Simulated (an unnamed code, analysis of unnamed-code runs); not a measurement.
# In_Li in LiF (Fm-3m): configuration coordinates and capture (+1/0), part 2 of 3

How strongly does a change of charge at In_Li couple to the lattice of LiF (Fm-3m)? We take a cell of 64 host atoms with 1 Li taken out and 1 In put in, with the states relaxed beforehand.

unnamed code; plane-wave PAW DFT, PBE; two charge states of a defect supercell on the line between their minima, with what follows for optical transitions and capture.

So far. Step 3 (The two energy curves): On a common scale the upper curve is charge +1 with an electron at the conduction bottom, so its minimum is set 4.37 eV (gap less level) over that of charge 0. Step 4 (Analysis of the line): ΔQ = 3.896 amu½ Å, ΔR = 0.788 Å, so the mode's mass is 24.5 amu. Point groups read at 0.1 Å tolerance: 3m (lower state), m-3m (upper state).

## Step 5: Vertical changes of charge, corrected

Level of this step: place-levels on PBE runs: charge-transition levels and formation energies with image-charge correction and potential alignment at the atomic sites (unnamed code).

In an optical transition the ions can't follow, so only the electrons screen the change of charge; place-levels corrects the end points with that in mind.

cc1.vertical.yaml

```yaml
host:
  run: host.point.run
states: [q0.point.run, qp1_M1.point.run]
geometry_from:
  q0.point.run: q0.relax_smeared.run
  qp1_M1.point.run: qp1_M1.relax_smeared.run
  cc1.qp1_M1.l1.run: qp1_M1.relax_smeared.run
  cc1.q0.l0.run: q0.relax_smeared.run
chemical_potentials:
  Li:
    energy: -204.685469
    dataset: "<sha256 of the dataset>"
  In:
    energy: -5597.845735
    dataset: "<sha256 of the dataset>"
epsilon: 2.05
static_epsilon: 11.08
vertical:
  - { from: cc1.qp1_M1.l1.run, to: cc1.q0.l1.run, alignment: { sites: { defect_position: [0.5, 0.5, 0.5] } } }
  - { from: cc1.q0.l0.run, to: cc1.qp1_M1.l0.run, alignment: { sites: { defect_position: [0.5, 0.5, 0.5] } } }
```

Launch:

```sh
$ dft place-levels cc1.vertical.yaml -- --threads 4 --pin off --max-ram 7536MiB
```

Numbers of over 12 decimals in the logs are rounded to 6 here.

The log of the run:

```text
[...]
(+1/0) 4.455 eV above the valence edge, 4.373 eV under the conduction edge
formation energy of charge +1: +1.804 eV with the Fermi level at the valence edge
formation energy of charge 0: +6.259 eV with the Fermi level at the valence edge
vertical +1 to 0: -2.486 eV against the conduction edge, +6.342 eV against the valence edge
  from vertical[0].from (cc1.qp1_M1.l1.run) to vertical[0].to (cc1.q0.l1.run): correction +0.113 eV (with +0.000 eV of the moments' energy among images, +0.000 omitted), at epsilon 2.05, the first's at 11.08; [...]
  one-particle level at charge +1: +4.694 eV over the valence edge, correction -0.984 eV
  of that level: its mesh has one k-point along a cell vector, or a list of points, so that it can be tenths of an eV off: output.eigenstates.nscf_kmesh removes part of the error, and two divisions an axis in kpoints.mp_grid remove most of it
  one-particle level at charge 0: +7.945 eV over the valence edge, correction +1.210 eV
[...]
vertical 0 to +1: +6.313 eV against the conduction edge, -2.514 eV against the valence edge
[...]
charge 0: +0.000 eV for its dipole among its images, +0.162 omitted
  of states[1] (qp1_M1.point.run): how wide its charge is, is not read beside other atoms or cores, and a band state would take no correction. [...]
  of states[0] (q0.point.run): its only k-point is the zone centre, where a defect's energies can be off by tenths of an eV or more: see "From the zone centre to a mesh" in the quickstart; [...]
  of vertical[0].from (cc1.qp1_M1.l1.run): its only k-point is the zone centre, where a defect's energies can be off by tenths of an eV or more: see "From the zone centre to a mesh" in the quickstart; [...]
  of vertical[0].to (cc1.q0.l1.run): its only k-point is the zone centre, where a defect's energies can be off by tenths of an eV or more: see "From the zone centre to a mesh" in the quickstart
  of vertical[1].from (cc1.q0.l0.run): its only k-point is the zone centre, where a defect's energies can be off by tenths of an eV or more: see "From the zone centre to a mesh" in the quickstart; [...]
  of vertical[1].to (cc1.qp1_M1.l0.run): its only k-point is the zone centre, where a defect's energies can be off by tenths of an eV or more: see "From the zone centre to a mesh" in the quickstart
```

It took 0.26 s on 4 threads of Arm Neoverse V2, shared host.

Vertical changes of charge, corrected (eV). The first two columns give the cost with the electron taken from or given to that edge; the vertical level is the first column, with its sign turned where an electron leaves. One-particle levels count from the valence top, with their correction in brackets; a star marks one that the program finds not clear of the host's bands.

```
charges  cost, electron at the valence top  cost, electron at the conduction bottom  correction  one-particle level, first charge  second charge
+1 to 0                               6.34                                    -2.49        0.11                      4.69 (-0.98)   7.95 (+1.21)
0 to +1                              -2.51                                     6.31        1.69                      4.23 (-0.56)   0.80 (-2.81)
```

## Step 6: Orbitals for the electron–phonon coupling

The coupling needs overlaps of orbitals at neighbouring structures, which the program takes from norm-conserving runs with a tight threshold. They are made at the minimum of charge 0, the less charged state, and at four steps along the line, two short and two twice as long. The cutoff is set under the files' recommended 1320 eV to save time; its effect on the coupling is not tested here.

The input cc1.nc0/input.yaml has the atoms of cc1.q0.l0/input.yaml; these sections differ:

```yaml
crystal:
  symmetry: { detect: false }
basis:
  xc_grid: 2
  ecutwfc: 820
hamiltonian:
  xc: pbe
  pseudopotentials: { kind: nc }
scf:
  occupations: { method: fermi_dirac, width: 0.01 }
  max_iter: 120
  lower_state_search: "off"
  n_extra_bands: 67
  convergence: { dr2_threshold: "1.0e-12 eV" }
output:
  orbitals: { bands: [v30, c30], seedname: "../cc1.nc0" }
  eigenstates: { localisation: true }
checkpoint:
  write: "../cc1.nc0.run"
  compress: false
  write_wavefunctions: true
  write_every: 100000
```

Left out against it: crystal.host.

Launch:

```sh
$ dft run input.yaml --threads 4 --pin off --max-ram 7536MiB --backend cpu --events-out ev --progress --plain --runs-dir out
```

The log of the run:

```text
[...]
Warning: basis.ecutwfc = 820 eV is below the records' recommended 1320 eV, and the density's cutoff is lower with it unless basis.ecutrho_ratio is high enough to keep the records' density cutoff: compare with a run at a higher cutoff
[...]
Crystal: 64 atoms, lattice volume = 538.353 Å³
Basis set: ecut = 820 eV, 28545 PW (Γ), exchange–correlation on 160×160×160 points (8 copies of the dense FFT grid, shifted against one another)
Bands: 232, of which v1, the nominal top of the filled ones, is band 165 counted from 1 (164 counted from 0)
Symmetry: 1 space group operations
k-points: 1
[...]
SCF iter   1: F=—  HF=-29846.719507 eV  |F-HF|=—  |Δ(HF+E_count)|=         —  Δρ=9.15e-2  dr2=2.83e1  ethr=3.10e-3  ⟨swp⟩=7.0  Hψ=980  notcnv=0  defer=44
[...]
SCF iter  16: F=-29835.233340 eV  HF=-29835.233340 eV  |F-HF|=3.64e-12  |Δ(HF+E_count)|=  1.82e-11  Δρ=6.99e-9  dr2=1.45e-13  ethr=1.00e-12  ⟨swp⟩=3.0  Hψ=535  notcnv=0
Converged-ψ floor refinement (derivative, response, wavefunction or occupation consumer): ⟨swp⟩=13.0  Hψ=981  notcnv=0
SCF 1 converged in 16 iterations: F = -29835.233340 eV  dr2 = 1.45e-13
SCF converged after 16 iterations
Free energy (F): -29835.233340 eV
[...]
Internal energy: -29835.233340 eV  (E = F + TS)
E sigma→0 (E₀):  -29835.233340 eV
Fermi energy:    7.650982 eV
[...]
--- Band table (eV) ---
[...]
```

The job ended after 12 s (4 threads; peak memory 1.1 GiB).

Levels next to the filling edge (bands from 0):

```
spin  band  energy (eV)  occupation  spread over (atoms)
both   159        1.119        2.00                 20.3
both   160        1.204        2.00                 31.7
both   161        1.230        2.00                 10.3
both   162        1.349        2.00                 12.2
both   163        1.356        2.00                 10.8
both   164        5.504        2.00                  5.1
both   165        9.798        0.00                  9.7
both   166        9.924        0.00                  9.8
both   167        9.938        0.00                  9.8
both   168       10.506        0.00                 57.7
both   169       11.684        0.00                 44.1
```

The displaced runs:

```
Q (amu½ Å)    outcome  energy less the first (meV)  time
   -0.2391  converged                         3.64  11 s
   -0.1196  converged                         0.60  11 s
    0.1196  converged                         1.78  11 s
    0.2391  converged                         5.89  11 s
```

## Step 7: The coupling

The slope of the matrix element between the defect level and the band-edge states, along the line, is the coupling that drives capture.

cc1.yaml

```yaml
reference: cc1.nc0.orbitals
displaced: [cc1.nc1.orbitals, cc1.nc2.orbitals, cc1.nc3.orbitals, cc1.nc4.orbitals]
states: [v8, c8]
```

Launch:

```sh
$ dft overlap-orbitals cc1.yaml
```

The log of the run:

```text
5 exports of 60 bands, 1 k-points, 1 spin channels
  cc1.nc1.orbitals: displacement 0.0483 Å, of one atom 0.0200 Å at most, of the centre of mass 0.0000 Å (removed); Q -0.23914 amu^1/2 Å
[...]
electron–phonon couplings W at the reference, in eV/(amu^1/2 Å), by a polynomial of degree 3 in Q (geometries fitted: 4); the fit error is an estimate, the difference from a quadratic fit; collinearity error 2.3e-8
k-point 0 (0.0000, 0.0000, 0.0000)
  state  energy (eV)  occupation  completeness       dE/dQ
  v9          1.0254      2.0000      0.999470    -0.03942
  v8          1.0254      2.0000      0.999470    -0.03633
  v7          1.1183      2.0000      0.998134    -0.02818
  v6          1.1193      2.0000      0.998151    -0.02689
  v5          1.2041      2.0000      0.999170    -0.03048
  v4          1.2296      2.0000      0.999126    -0.11219
  v3          1.3487      2.0000      0.998567    -0.07696
  v2          1.3564      2.0000      0.998479    -0.08142
  v1          5.5037      2.0000      0.998843     0.57199
  c1          9.7983      0.0000      0.999596     0.35982
  c2          9.9241      0.0000      0.999591     0.40937
  c3          9.9379      0.0000      0.999580     0.40388
  c4         10.5059      0.0000      0.999940     0.00478
  c5         11.6844      0.0000      0.999966    -0.00093
  c6         12.2030      0.0000      0.999883    -0.00293
  c7         12.2053      0.0000      0.999887    -0.00492
  c8         12.3126      0.0000      0.999796    -0.06628
  pair         difference (eV)         |W| |W corrected|   fit error   |W| (eV per Å of the norm)  derivative coupling of corrected W (1/(amu^1/2 Å))
  v1 c1                 4.2946    0.267570      0.284435    0.000454                     1.323636             0.066231
[...]
c4 c8                 1.8068    0.084114      0.084777    0.000047                     0.416103             0.046921
[...]
v5 v1                 4.2996    0.009441      0.018935    0.000062                     0.046702             0.004404
  largest fit error between levels: 0.000454 eV/(amu^1/2 Å)
written to cc1.orbital_overlaps
```

It took 0.23 s on 4 threads.

W = d⟨defect|H|band⟩/dQ in eV amu⁻½ Å⁻¹, root mean square over the states named: the first spread-out states under and over the defect level, with partners within 0.06 eV, five at most; they need not be the host's band edges:

```
 carrier  spin  defect level  edge states     |W|  |W| with the projectors' correction  fit error  slope of the defect level (same unit)
    hole  both            v1           v3  6.5e-4                               8.1e-4     7.0e-6                                  0.572
electron  both            v1           c4  0.0444                               0.0526     6.1e-5                                  0.572
```

The largest couplings of the defect level to single states of the window: c1 (+4.29 eV) 0.28, c4 (+5.00 eV) 0.053, c8 (+6.81 eV) 0.035, c2 (+4.42 eV) 0.028, v5 (-4.30 eV) 0.019.

## Step 8: Masses of the carriers

A charged centre draws or repels the carrier, by a factor that depends on its mass.

masses/input.yaml

```yaml
crystal:
  lattice:
    - [0.0, 2.0337414092, 2.0337414092]
    - [2.0337414092, 0.0, 2.0337414092]
    - [2.0337414092, 2.0337414092, 0.0]
  atoms:
    - { symbol: Li, position: [0.0, 0.0, 0.0] }
    - { symbol: F, position: [0.5, 0.5, 0.5] }
basis:
  ecutwfc: 420
  xc_grid: 2
hamiltonian:
  xc: pbe
kpoints:
  mp_grid: { grid: [12, 12, 12] }
scf:
  occupations: { method: fixed }
  n_extra_bands: 6
  self_checks: high
output:
  eigenstates:
    kpoints:
      - [-0.067708, 0.0, 0.067708]
      - [-0.067708, 0.0097104, 0.0774184]
      - [-0.067708, -0.0097104, 0.0579976]
      - [-0.0579976, 0.0, 0.0774184]
      - [-0.0774184, 0.0, 0.0579976]
      - [-0.0579976, 0.0097104, 0.067708]
      - [-0.0774184, -0.0097104, 0.067708]
      - [0.0, 0.0, 0.0]
      - [0.0, 0.0097104, 0.0097104]
      - [0.0, -0.0097104, -0.0097104]
      - [0.0097104, 0.0, 0.0097104]
      - [-0.0097104, 0.0, -0.0097104]
      - [0.0097104, 0.0097104, 0.0]
      - [-0.0097104, -0.0097104, 0.0]
checkpoint:
  read: "../edges.run"
```

Launch:

```sh
$ dft run input.yaml --threads 4 --pin off --max-ram 7536MiB --backend cpu --events-out ev --progress --plain --runs-dir out
```

The log of the run:

```text
[...]
Crystal: 2 atoms, lattice volume = 16.824 Å³
Basis set: ecut = 420 eV, 331 PW (Γ), exchange–correlation on 40×40×40 points (8 copies of the dense FFT grid, shifted against one another)
Bands: 11, of which v1, the nominal top of the filled ones, is band 5 counted from 1 (4 counted from 0)
Symmetry: 48 space group operations
[...]
k-points: 72 of 1728
[...]
Free energy (F): -1016.170794 eV
[...]
Internal energy: -1016.170794 eV  (E = F + TS)
E sigma→0 (E₀):  -1016.170794 eV
Fermi energy:    0.766715 eV
[...]
--- Band table (eV; the first three rows and the last of 72) ---
  k-point 0: bands = [... 1 lower, -19.1226, 0.7666, 0.7666, 0.7666, 9.6001, 24.3368, 24.3368, 24.3368, ... 2 higher]
  k-point 1: bands = [... 1 lower, -19.0968, 0.5692, 0.7513, 0.7513, 9.8084, 22.2522, 23.3949, 23.3949, ... 2 higher]
  [... further k-points left out ...]
[key lines of the parts left out:]
SCF converged after 2 iterations
```

Wall time 0.28 s (4 threads); peak memory 0.24 GiB.

Second differences of the edge levels at 0.03 Å⁻¹, averaged as inverse masses over directions and degenerate bands, give 0.86 mₑ for electrons and 2.67 mₑ for holes (no spin–orbit coupling). They enter the Sommerfeld factor and the thermal velocity alone.

[end of part 2 of 3]

[Logs are printed without paths, hosts, clocks, repeated set-up lines and the standing remarks that a program may print on its own settings, such as how far it seeks lower states.]

[Hosts, paths, dates, database ids (printed as entryN), source tags and the programs' standing remarks are cut or masked in the printed files.]

[For some hosts the program warned that the k-mesh of the response run may be too coarse for force constants and the static dielectric constant; such warnings are not shown here.]
